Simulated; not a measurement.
# EuZn2As2: parallel and opposed starts

Aim: find out whether EuZn2As2 carries moments, and which collinear order costs least.

Method: PBE with U = 6 eV on Eu f; plane-wave spin-polarised DFT, collinear, PAW, self-consistent single point; PAW set soft_1.

**Measured values to reproduce.**

For EuZn2As2, trigonal (single crystal from Sn flux, 2 K), “Canted antiferromagnetic order in EuZn2As2 single crystals” (2022, pmc:9427830) gives, by VSM magnetization: moment (saturation moment per Eu) 7 μB [field-saturated moment, given as a rounded value matching the Eu2+ expectation].

### Step 1. Set-up

Symmetry: P-3m1, No. 164, trigonal system. The conventional cell has a = 4.207 Å, b = 4.207 Å, c = 7.088 Å, α = 90.00°, β = 90.00°, γ = 120.00°. Nearest to Eu lie 6 As at 3.08 Å. Zn has 4 As at 2.53 to 2.59 Å nearest. Nearest to As lie 4 Zn at 2.53 to 2.59 Å and 3 Eu at 3.08 Å. Farther neighbours are not listed.

As a file:

```cif
data_structure
_symmetry_space_group_name_H-M 'P-3m1'
_symmetry_Int_Tables_number 164
_cell_length_a 4.2070
_cell_length_b 4.2070
_cell_length_c 7.0876
_cell_angle_alpha 90.000
_cell_angle_beta 90.000
_cell_angle_gamma 120.000
_cell_volume 108.64
loop_
_atom_site_label
_atom_site_type_symbol
_atom_site_symmetry_multiplicity
_atom_site_Wyckoff_symbol
_atom_site_fract_x
_atom_site_fract_y
_atom_site_fract_z
_atom_site_occupancy
Eu1 Eu 1 a 0.00000 0.00000 0.00000 1
Zn1 Zn 2 d 0.66667 0.33333 0.36751 1
As1 As 2 d 0.66667 0.33333 0.73305 1
```

### Step 2. Order 1, typed as ferro +

The first start has every moment pointing the same way.

The input, input.yaml:

```yaml
crystal:
  lattice:
    - [4.2070070711, 0.0, 0.0]
    - [-2.1035035355, 3.6433749974, 0.0]
    - [0.0, 0.0, 7.0875974526]
  atoms:
    - { symbol: Eu, position: [0.0, 0.0, 0.0], spin: 7.0 }
    - { symbol: Zn, position: [0.66666667, 0.33333333, 0.36750673] }
    - { symbol: Zn, position: [0.33333333, 0.66666667, 0.63249327] }
    - { symbol: As, position: [0.66666667, 0.33333333, 0.73305313] }
    - { symbol: As, position: [0.33333333, 0.66666667, 0.26694687] }
magnetization:
  spin_polarized: true
kpoints:
  mp_grid: { grid: [8, 8, 8] }
hamiltonian:
  xc: pbe
  hubbard:
    sites: [{ species: Eu, l: f, u_eff: 6.0 }]
    projectors: ortho-atomic
  pseudopotentials: { kind: paw, paw: { folder: soft_1 } }
scf:
  occupations: { method: fermi_dirac, width: 0.05 }
  lower_state_search: "off"
checkpoint:
  write: ground.run
  compress: false
  write_wavefunctions: false
  write_every: 100000
```

Started as:

```console
$ dft run input.yaml --threads 4 --pin off --max-ram 8192MiB --backend cpu --events-out ev --progress --plain --runs-dir out
```

Numbers of over 12 decimals in the logs are rounded to 6 here.

The program printed:

```text
Engine: dft, aarch64-unknown-linux-gnu
Pseudopotentials: kind: paw
Pseudopotential: Eu, paw, valence charge 17, recommended cutoff 420 eV (normal), soft_1/Eu.paw
Pseudopotential: Zn, paw, valence charge 12, recommended cutoff 420 eV (normal), soft_1/Zn.paw
Pseudopotential: As, paw, valence charge 15, recommended cutoff 420 eV (normal), soft_1/As.paw
Functional definition: PBE
  parameter kappa = 0.804
  parameter beta = 0.066725
  exchange = pbe_x(kappa = kappa, mu = beta*pi^2/3)
  correlation = pbe_c(beta = beta)
Crystal: 5 atoms, lattice volume = 108.637 Å³
Basis set: ecut = 420 eV, 2081 PW (Γ)
Bands: 47, of which v1, the nominal top of the filled ones, is band 36 counted from 1 (35 counted from 0)
Symmetry: 12 space group operations
Space group: P-3m1 (ITA 164), of the structure as read, at distance tolerance 4.8e-5 Å
Magnetic group: BNS 164.85 (UNI 1315), of the structure as read, at distance tolerance 4.8e-5 Å
k-points: 65 of 512
Non-local potential: Eu, projectors of the file, l = 0: 3, l = 1: 2, l = 2: 2, l = 3: 3
Non-local potential: Zn, projectors of the file, l = 0: 2, l = 1: 2, l = 2: 3, l = 3: 1
Non-local potential: As, projectors of the file, l = 0: 2, l = 1: 2, l = 2: 3, l = 3: 1
PAW form: soft (Blöchl's): semilocal exchange-correlation on the pseudo side does not see the compensation charge
PAW one-centre angular grid: Eu, 590 points (default); XC on 64 Gauss nodes
PAW one-centre angular grid: Zn, 590 points (default); XC on 64 Gauss nodes
PAW one-centre angular grid: As, 590 points (default); XC on 64 Gauss nodes
Initial density: superposition of atomic densities (chi_scale 0.1, normalization cell)
Starting moments: Σ|m| = 7 μB on 1 of 5 sites
Initial wavefunctions: pseudopotential atomic-orbital guess
Functional: x = pbe(κ = 0.804, μ = 0.219515), c = pbe(β = 0.066725)
SCF iter   1: F=—  HF=-25119.698905 eV  |F-HF|=—  |Δ(HF+E_count)|=         —  Δρ=1.79e-1 (↑1.79e-1 ↓1.32e-1)  dr2=8.31e0  dr2_m=2.35e1  M=7.008 μB ∫|m|=7.620 μB  β_m=1.00  ethr=3.10e-3  ⟨swp⟩=6.4  Hψ=25204  notcnv=0
preconditioner: auto → Kerker (q_TF=auto, 2.542 Å⁻¹)  [metal: Δε(μ)=0.064 eV  Ē_g=10.475 eV  σ=0.050 eV  W_gap=0.29  n_scr=34 (ndim 8)  ℏωp=24.9 eV  f_vac=0.010  D(μ)=0.18/eV (n_scr^D=0)]
spin=Collinear: Kerker preconditioning applied to the charge; magnetization (m = ρ↑ − ρ↓) channel mixes plain (no charge-response kernel on spin).
SCF iter   2: F=—  HF=-25113.443189 eV  |F-HF|=—  |Δ(HF+E_count)|=    6.26e0  Δρ=3.55e-2 (↑3.55e-2 ↓1.76e-2)  dr2=3.55e0  dr2_m=4.47e-1  M=7.000 μB ∫|m|=7.359 μB  β_m=1.00  ethr=3.10e-3  ⟨swp⟩=3.1  Hψ=15572  notcnv=0  defer=583
preconditioner: auto → Resta (q_TF=auto, 2.542 Å⁻¹)  ε∞=6.0  [insulator: Δε(μ)=0.203 eV  Ē_g=11.126 eV  σ=0.050 eV  W_gap=0.76  n_scr=34 (ndim 8)  ℏωp=24.9 eV  f_vac=0.011  D(μ)=0.03/eV (n_scr^D=0)  ε∞_Penn≈6.0]
spin=Collinear: Resta preconditioning applied to the charge; magnetization (m = ρ↑ − ρ↓) channel mixes plain (no charge-response kernel on spin).
SCF iter   3: F=—  HF=-25114.935522 eV  |F-HF|=—  |Δ(HF+E_count)|=    1.49e0  Δρ=9.21e-3 (↑9.21e-3 ↓7.60e-3)  dr2=7.41e-1  dr2_m=3.99e-3  M=7.000 μB ∫|m|=7.250 μB  β_m=1.00  ethr=3.10e-3  ⟨swp⟩=3.7  Hψ=11346  notcnv=0  defer=570
SCF iter   4: F=—  HF=-25117.083626 eV  |F-HF|=—  |Δ(HF+E_count)|=    2.15e0  Δρ=5.04e-3 (↑5.04e-3 ↓3.91e-3)  dr2=4.26e-2  dr2_m=4.83e-3  M=6.994 μB ∫|m|=7.208 μB  β_m=0.30  ethr=1.04e-3  ⟨swp⟩=3.6  Hψ=13753  notcnv=0  defer=513
SCF iter   5: F=—  HF=-25119.042405 eV  |F-HF|=—  |Δ(HF+E_count)|=    1.96e0  Δρ=4.14e-3 (↑2.50e-3 ↓4.14e-3)  dr2=2.99e-2  dr2_m=4.90e-3  M=6.995 μB ∫|m|=7.200 μB  β_m=0.30  ethr=6.00e-5  ⟨swp⟩=2.5  Hψ=14131  notcnv=0  defer=516
Mixer restart at iter 5: flushing history
spin-set hold released at iteration 5 (site moments contracting): the magnetisation degrees of freedom join the quasi-Newton model from the next iteration; the mixer history was flushed
SCF iter   6: F=—  HF=-25119.626322 eV  |F-HF|=—  |Δ(HF+E_count)|=   5.84e-1  Δρ=3.85e-3 (↑2.87e-3 ↓3.85e-3)  dr2=1.64e-2  dr2_m=7.74e-3  M=6.995 μB ∫|m|=7.192 μB  β_m=0.61  ethr=4.21e-5  ⟨swp⟩=2.6  Hψ=11500  notcnv=0  defer=516
SCF iter   7: F=—  HF=-25120.362336 eV  |F-HF|=—  |Δ(HF+E_count)|=   7.36e-1  Δρ=1.35e-3 (↑1.31e-3 ↓1.35e-3)  dr2=1.50e-3  dr2_m=1.56e-3  M=6.995 μB ∫|m|=7.183 μB  β_m=0.71  ethr=2.31e-5  ⟨swp⟩=3.6  Hψ=14844  notcnv=0  defer=516
SCF iter   8: F=—  HF=-25120.367112 eV  |F-HF|=—  |Δ(HF+E_count)|=   4.78e-3  Δρ=1.27e-3 (↑1.27e-3 ↓4.11e-4)  dr2=1.64e-3  dr2_m=5.12e-4  M=6.995 μB ∫|m|=7.181 μB  β_m=0.71  ethr=2.12e-6  ⟨swp⟩=2.2  Hψ=11454  notcnv=0  defer=516
SCF iter   9: F=—  HF=-25120.367049 eV  |F-HF|=—  |Δ(HF+E_count)|=   6.33e-5  Δρ=3.44e-4 (↑3.44e-4 ↓2.70e-4)  dr2=3.34e-4  dr2_m=1.15e-5  M=6.995 μB ∫|m|=7.185 μB  β_m=0.67  ethr=2.12e-6  ⟨swp⟩=2.1  Hψ=10829  notcnv=0  defer=516
SCF iter  10: F=—  HF=-25120.367066 eV  |F-HF|=—  |Δ(HF+E_count)|=   1.72e-5  Δρ=1.45e-4 (↑1.45e-4 ↓9.41e-5)  dr2=8.42e-5  dr2_m=3.60e-6  M=6.995 μB ∫|m|=7.185 μB  β_m=0.83  ethr=4.71e-7  ⟨swp⟩=2.0  Hψ=8853  notcnv=0  defer=516
SCF iter  11: F=—  HF=-25120.367143 eV  |F-HF|=—  |Δ(HF+E_count)|=   7.65e-5  Δρ=1.17e-4 (↑1.17e-4 ↓1.01e-4)  dr2=3.12e-5  dr2_m=8.43e-7  M=6.995 μB ∫|m|=7.185 μB  β_m=0.68  ethr=1.19e-7  ⟨swp⟩=2.0  Hψ=9204  notcnv=0  defer=516
SCF iter  12: F=—  HF=-25120.367145 eV  |F-HF|=—  |Δ(HF+E_count)|=   1.81e-6  Δρ=3.07e-5 (↑2.93e-5 ↓3.07e-5)  dr2=3.56e-6  dr2_m=2.62e-8  M=6.995 μB ∫|m|=7.185 μB  β_m=0.75  ethr=4.39e-8  ⟨swp⟩=2.0  Hψ=9290  notcnv=0  defer=516
SCF iter  13: F=—  HF=-25120.367147 eV  |F-HF|=—  |Δ(HF+E_count)|=   2.51e-6  Δρ=6.70e-6 (↑6.70e-6 ↓6.51e-6)  dr2=1.89e-7  dr2_m=6.58e-9  M=6.995 μB ∫|m|=7.185 μB  β_m=0.87  ethr=5.01e-9  ⟨swp⟩=2.0  Hψ=10219  notcnv=0  defer=516
SCF iter  14: F=-25120.367147 eV  HF=-25120.367147 eV  |F-HF|=2.67e-9  |Δ(HF+E_count)|=   2.95e-7  Δρ=1.47e-6 (↑1.47e-6 ↓1.20e-6)  dr2=8.23e-9  dr2_m=3.10e-10  M=6.995 μB ∫|m|=7.185 μB  ethr=1.41e-10  ⟨swp⟩=13.3  Hψ=29961  notcnv=0
SCF 1 converged in 14 iterations: F = -25120.367147 eV  dr2 = 8.23e-9
  greatest PAW one-centre occupation: 1.001 electrons in one spin orbital (limit 2), on the Eu atom at site 0 (counted from 0), in its partial waves of l = 0
SCF converged after 14 iterations
Magnetization: 6.9949 μB (38.9974 up, 32.0026 down)
Absolute magnetization: 7.1843 μB (∫|ρ↑−ρ↓|, with the PAW one-centre terms)
Spin contamination: 0.0201 ħ² per cell (⟨S²⟩ above its minimum at these occupations)
Per-site moments (μB) at R_I (Å): [(6.892217, 1.270028), (-0.0058116, 1.044172), (-0.0058116, 1.044172), (-0.026096, 1.044172), (-0.026096, 1.044172)]
Free energy (F): -25120.367147 eV
Harris-Foulkes:  -25120.367147 eV  (|F-HF|=2.67e-9)
Internal energy: -25120.366006 eV  (E = F + TS)
E sigma→0 (E₀):  -25120.366577 eV
Entropy (-TS):   -0.001141 eV (-0.228 meV/atom)
Fermi energy:    10.400526 eV
--- Per-component energies (eV) ---
  E_band       = -398.619690
  E_kinetic    = 784.234999
  E_local      = -9891.475311  (includes V_loc(G=0)·N_el)
  E_nonlocal   = 1533.073594
  E_hartree    = 4517.116792
  E_xc         = -445.359093
  E_vxc        = -422.270364  (∫ρ·V_xc dr)
  E_hubbard    = 0.177972  (on-site DFT+U / exact-exchange correction)
  E_vhub       = -20.541327  (the Hubbard potential's part of the band-sum identity)
  E_paw        = -14290.787369  (= ΣΔE_a)
  E_vpaw       = -1415.870791  (= ΣTr[D̂ρ^β])
  E_aug_tail   = -0.000499  (compensation charges beyond the density's cutoff)
  E_ewald      = -7327.347093
  E_smearing   = -0.001141  (= −TS)
  E_closure    = -0.000000  (closes the sum)
  Σ components = -25120.367147   (vs F -25120.367147, Δ=0.00e0)
Occupation matrices written to <dir>
```

Run time: 31 s. Hardware: 4 threads of Arm Neoverse N1, shared host; peak memory 0.86 GiB.

In the SCF lines HF is the Harris–Foulkes energy and dr2 the Hartree energy of the density residual, in eV; the loop may stop once dr2 is under the threshold and the program's other checks hold. Hψ counts applications of the Hamiltonian.

Site moment by atom:

| atom | site moment (μB) |
| --- | --- |
| Eu1 | 6.89 |
| Zn2 | -0.01 |
| Zn3 | -0.01 |
| As4 | -0.03 |
| As5 | -0.03 |

The run ends ferromagnetic, with moments up to 6.89 μB.

### Step 3. Run 2 (antiferro q=(0,1/2,0) +−)

Wavevectors q are in fractions of the reciprocal vectors of the first cell as typed.

Now an order with opposed moments, at the same cutoff and smearing.

This order needs a doubled cell of 10 atoms.

input.yaml, the sections that differ from step 2:

```yaml
crystal:
  lattice:
    - [4.2070070711, 0.0, 0.0]
    - [-4.207007071, 7.2867499948, 0.0]
    - [0.0, 0.0, 7.0875974526]
  atoms:
    - { symbol: Eu, position: [0.0, 0.0, 0.0], spin: 7.0 }
    - { symbol: Eu, position: [0.0, 0.5, 0.0], spin: -7.0 }
    - { symbol: Zn, position: [0.66666667, 0.166666665, 0.36750673] }
    - { symbol: Zn, position: [0.66666667, 0.666666665, 0.36750673] }
    - { symbol: Zn, position: [0.33333333, 0.333333335, 0.63249327] }
    - { symbol: Zn, position: [0.33333333, 0.833333335, 0.63249327] }
    - { symbol: As, position: [0.66666667, 0.166666665, 0.73305313] }
    - { symbol: As, position: [0.66666667, 0.666666665, 0.73305313] }
    - { symbol: As, position: [0.33333333, 0.333333335, 0.26694687] }
    - { symbol: As, position: [0.33333333, 0.833333335, 0.26694687] }
kpoints:
  mp_grid: { grid: [8, 4, 8] }
# magnetization, hamiltonian, scf, checkpoint: as in step 2
```

The program printed:

```text
[...]
Crystal: 10 atoms, lattice volume = 217.273 Å³
Basis set: ecut = 420 eV, 4205 PW (Γ)
Bands: 94, of which v1, the nominal top of the filled ones, is band 71 counted from 1 (70 counted from 0)
Symmetry: 4 space group operations
[...]
k-points: 86 of 256
[...]
Starting moments: Σ|m| = 14 μB on 2 of 10 sites
Starting magnetic order: antiferromagnet; a translation exchanges its spin sublattices: spin-degenerate at every k-point
[...]
SCF iter   1: F=—  HF=-50239.534080 eV  |F-HF|=—  |Δ(HF+E_count)|=         —  Δρ=1.57e-1 (↑1.57e-1 ↓1.57e-1)  dr2=1.67e1  dr2_m=4.70e1  M=0.000 μB ∫|m|=14.929 μB  β_m=1.00  ethr=3.10e-3  ⟨swp⟩=5.9  Hψ=33838  notcnv=0  defer=114
[...]
SCF iter  14: F=-50240.726615 eV  HF=-50240.726615 eV  |F-HF|=1.13e-7  |Δ(HF+E_count)|=   1.20e-6  Δρ=2.86e-6 (↑2.86e-6 ↓2.86e-6)  dr2=8.21e-8  dr2_m=4.86e-9  M=0.000 μB ∫|m|=14.265 μB  ethr=7.04e-11  ⟨swp⟩=13.5  Hψ=48595  notcnv=0
SCF 1 converged in 14 iterations: F = -50240.726615 eV  dr2 = 8.21e-8
[...]
SCF converged after 14 iterations
Magnetization: 0.0000 μB (71.0000 up, 71.0000 down)
Absolute magnetization: 14.2694 μB (∫|ρ↑−ρ↓|, with the PAW one-centre terms)
[...]
Per-site moments (μB) at R_I (Å): [(6.892551, 1.270028), (-6.892551, 1.270028), (0.00211705, 1.044172), (-0.00211705, 1.044172), (-0.00211705, 1.044172), (0.00211705, 1.044172), (-0.00428772, 1.044172), (0.00428772, 1.044172), (0.00428772, 1.044172), (-0.00428772, 1.044172)]
Free energy (F): -50240.726615 eV
[...]
Internal energy: -50240.724888 eV  (E = F + TS)
E sigma→0 (E₀):  -50240.725751 eV
Entropy (-TS):   -0.001727 eV (-0.173 meV/atom)
Fermi energy:    10.371695 eV
[...]
Occupation matrices written to <dir>
```

Wall time 77 s (4 threads); peak memory 2.7 GiB.

Site moment by atom:

| atom | site moment (μB) |
| --- | --- |
| Eu1 | 6.89 |
| Eu2 | -6.89 |
| Zn3 | 0.00 |
| Zn4 | 0.00 |
| Zn5 | 0.00 |
| Zn6 | 0.00 |
| As7 | 0.00 |
| As8 | 0.00 |
| As9 | 0.00 |
| As10 | 0.00 |

The run ends antiferromagnetic, with moments up to 6.89 μB, 0.768 meV an atom above the first run in free energy.

### Step 4. The states side by side

Lowest of the starts tried; no proof of the ground state. Ranking, by row:

| typed order | final state | order kept | energy over the lowest (meV an atom) | energy (meV a magnetic atom) | largest moment (μB) | net moment (μB a cell) | atoms |
| --- | --- | --- | --- | --- | --- | --- | --- |
| ferro + | ferromagnetic | yes | 0 | 0 | 6.892 | 6.995 | 5 |
| antiferro q=(0,1/2,0) +- | antiferromagnetic | yes | 0.768 | 3.84 | 6.893 | 0 | 10 |

### Step 5. Outcome

```yaml
lowest_state_found: ferromagnetic (typed ferro +)
largest_site_moment_in_that_state: 6.89 μB
net_moment_a_cell_in_that_state: 6.99 μB
next_state: antiferromagnetic, 3.84 meV a magnetic atom higher
```

Of the runs that finished, the ferromagnetic state from the start «ferro +» lies lowest, with moments up to 6.89 μB, 3.8 meV a magnetic atom below the next, an antiferromagnetic state. The moments on Eu change by no more than 1 % between the orders, so they keep their size. A coupling run on the lowest state with moments reads a negative rotation (-0.64 meV a cell at q = (0.00, 0.00, -0.50) of its cell, a point of a coarse mesh), so another order, collinear or not, may lie lower; for orders in the ranking the self-consistent energies outweigh this reading.

**Limits.** Only 2 distinct collinear end states were compared; further patterns, canted and longer-period orders are not in the ranking. Computed site moments are spin alone, and a bulk measurement is set against the net moment of the parallel state; measured ones hold the orbital part as well. The cell is a computed entry of a database, at its computed volume; whether it is the phase that this substance takes at low temperature was not checked, so the results belong to this structure alone. The program's own search for lower states was off in the run that this rests on. The 4f shell is half filled, so it carries no orbital moment to first order.

Comparison with the measured values:

```
                                     quantity  measured  PBE with U = 6 eV on Eu f
moment (net of the parallel state, a Eu) (μB)         7              6.99 (-0.1 %)
```

Measured values from pmc:9427830 (2022).

**Verdict.** The moment is off by -0.1 %. No cell relaxation is part of this session.

[Logs and program files are shortened in this print: banners, set-up blocks, solver, clock and traceback lines can be left out without a mark of their own.]

[Logs are printed without paths, hosts, clocks, repeated set-up lines and the standing remarks that a program may print on its own settings, such as how far it seeks lower states.]

[Hosts, paths, dates, database ids (printed as entryN), source tags and the programs' standing remarks are cut or masked in the printed files.]

[Where a cell is said to come from a database of computed structures, the database is the Materials Project.]
